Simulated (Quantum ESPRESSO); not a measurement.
Nd2O3 (P-3m1) has these O sites:
A. atom 3: 6 Nd at 2.68 Å (octahedral, site symmetry -3m), then 6 O at 3.08 Å and 6 O at 3.85 Å
B. atom 4: 3 Nd at 2.31 Å and 1 Nd at 2.39 Å (distorted tetrahedral, site symmetry 3m), then 3 O at 2.83 Å and 3 O at 3.08 Å

Their O K edges were computed (Quantum ESPRESSO XSpectra, LDA, full core hole (charged cell), 15-atom cell with 6.7 Å between holes, 4×4×4 k points, dipole transitions, Lorentzian half width 0.3 eV up to 4 eV, rising linearly to 2.5 eV at 25 eV (counted from xe0, 1.9 eV below the zero used here), without spin-orbit coupling) and are given in random order.

On one photon-energy scale, from the lowest onset; each scaled to a mean of 1 over its first 20 eV.

| E (eV) | spectrum 1 | spectrum 2 |
| --- | --- | --- |
| -2.0 | 0.06 | 0.06 |
| -1.4 | 0.08 | 0.09 |
| -0.8 | 0.14 | 0.14 |
| -0.2 | 0.35 | 0.28 |
| 0.4 | 1.26 | 0.81 |
| 1.0 | 1.51 | 2.58 |
| 1.6 | 1.27 | 2.01 |
| 2.2 | 1.00 | 1.61 |
| 2.8 | 1.10 | 1.47 |
| 3.4 | 1.19 | 1.22 |
| 4.0 | 1.50 | 1.35 |
| 4.6 | 2.02 | 1.57 |
| 5.2 | 1.87 | 1.63 |
| 5.8 | 1.29 | 1.46 |
| 6.4 | 1.00 | 1.07 |
| 7.0 | 0.84 | 0.86 |
| 7.6 | 0.76 | 0.81 |
| 8.2 | 0.78 | 0.82 |
| 8.8 | 0.84 | 0.75 |
| 9.4 | 0.88 | 0.66 |
| 10.0 | 0.94 | 0.61 |
| 10.6 | 1.00 | 0.61 |
| 11.2 | 1.00 | 0.63 |
| 11.8 | 0.95 | 0.66 |
| 12.4 | 0.89 | 0.68 |
| 13.0 | 0.85 | 0.70 |
| 13.6 | 0.83 | 0.73 |
| 14.2 | 0.82 | 0.74 |
| 14.8 | 0.79 | 0.75 |
| 15.4 | 0.77 | 0.74 |
| 16.0 | 0.74 | 0.75 |
| 16.6 | 0.73 | 0.77 |
| 17.2 | 0.73 | 0.80 |
| 17.8 | 0.74 | 0.83 |
| 18.4 | 0.75 | 0.84 |
| 19.0 | 0.76 | 0.84 |
| 19.6 | 0.77 | 0.83 |
| 20.2 | 0.79 | 0.82 |
| 20.8 | 0.81 | 0.80 |
| 21.4 | 0.82 | 0.77 |
| 22.0 | 0.82 | 0.74 |
| 22.6 | 0.81 | 0.70 |
| 23.2 | 0.79 | 0.66 |
| 23.8 | 0.77 | 0.63 |
| 24.4 | 0.74 | 0.60 |
| 25.0 | 0.71 | 0.58 |
| 25.6 | 0.68 | 0.56 |
| 26.2 | 0.66 | 0.55 |
| 26.8 | 0.65 | 0.55 |
| 27.4 | 0.64 | 0.55 |
| 28.0 | 0.63 | 0.56 |
| 28.6 | 0.63 | 0.58 |
| 29.2 | 0.64 | 0.60 |
| 29.8 | 0.64 | 0.62 |
| 30.4 | 0.64 | 0.65 |
| 31.0 | 0.65 | 0.66 |
| 31.6 | 0.65 | 0.68 |

Which spectrum belongs to which site?

Spectrum 1 is B (onset at +0.06 eV, maxima 0.8 eV (1.54), 4.8 eV (2.12) and 10.8 eV (1.01) above its own zero). Spectrum 2 is A (onset at +0.00 eV, maxima 1.1 eV (2.84), 2.5 eV (1.77) and 5.3 eV (1.64) above its own zero).

Measured cost of this study's runs, whether or not they are used above (LDA, Nd2O3, cutoff 50 Ry), on shared hosts:

| program | run | atoms | k-mesh | core hole | hardware | runs | wall time |
| --- | --- | --- | --- | --- | --- | --- | --- |
| Quantum ESPRESSO's pw.x | SCF | 5 | 8×8×5 | – | 4 MPI ranks of AMD EPYC 9R14 (Zen 4) | 1 | 17 s |
| Quantum ESPRESSO's pw.x | SCF | 15 | 4×4×4 | FCH | 4 MPI ranks of AMD EPYC 9R14 (Zen 4) | 2 | 78 to 83 s each |
| Quantum ESPRESSO's xspectra.x | a stored spectrum broadened anew | 15 | 4×4×4 | FCH | 1 thread of AMD EPYC 9R14 (Zen 4) | 2 | 2.7 s each |

Each time is that of one step. Some steps read the files of earlier runs, which need not all be listed here.

[Hosts, paths, dates, database ids (printed as entryN), source tags and the programs' standing remarks are cut or masked in the printed files.]

[Lists of maxima count a maximum above −3 eV only where it reaches 4 % of the highest in the window and stands out from its surroundings by 2 % of it (1.5 % where it reaches 55 %); shoulders and weaker maxima are passed over, and of the rest the first, up to two pre-edge ones and the few strongest are named.]

[This study's Quantum ESPRESSO runs used version 7.5.]
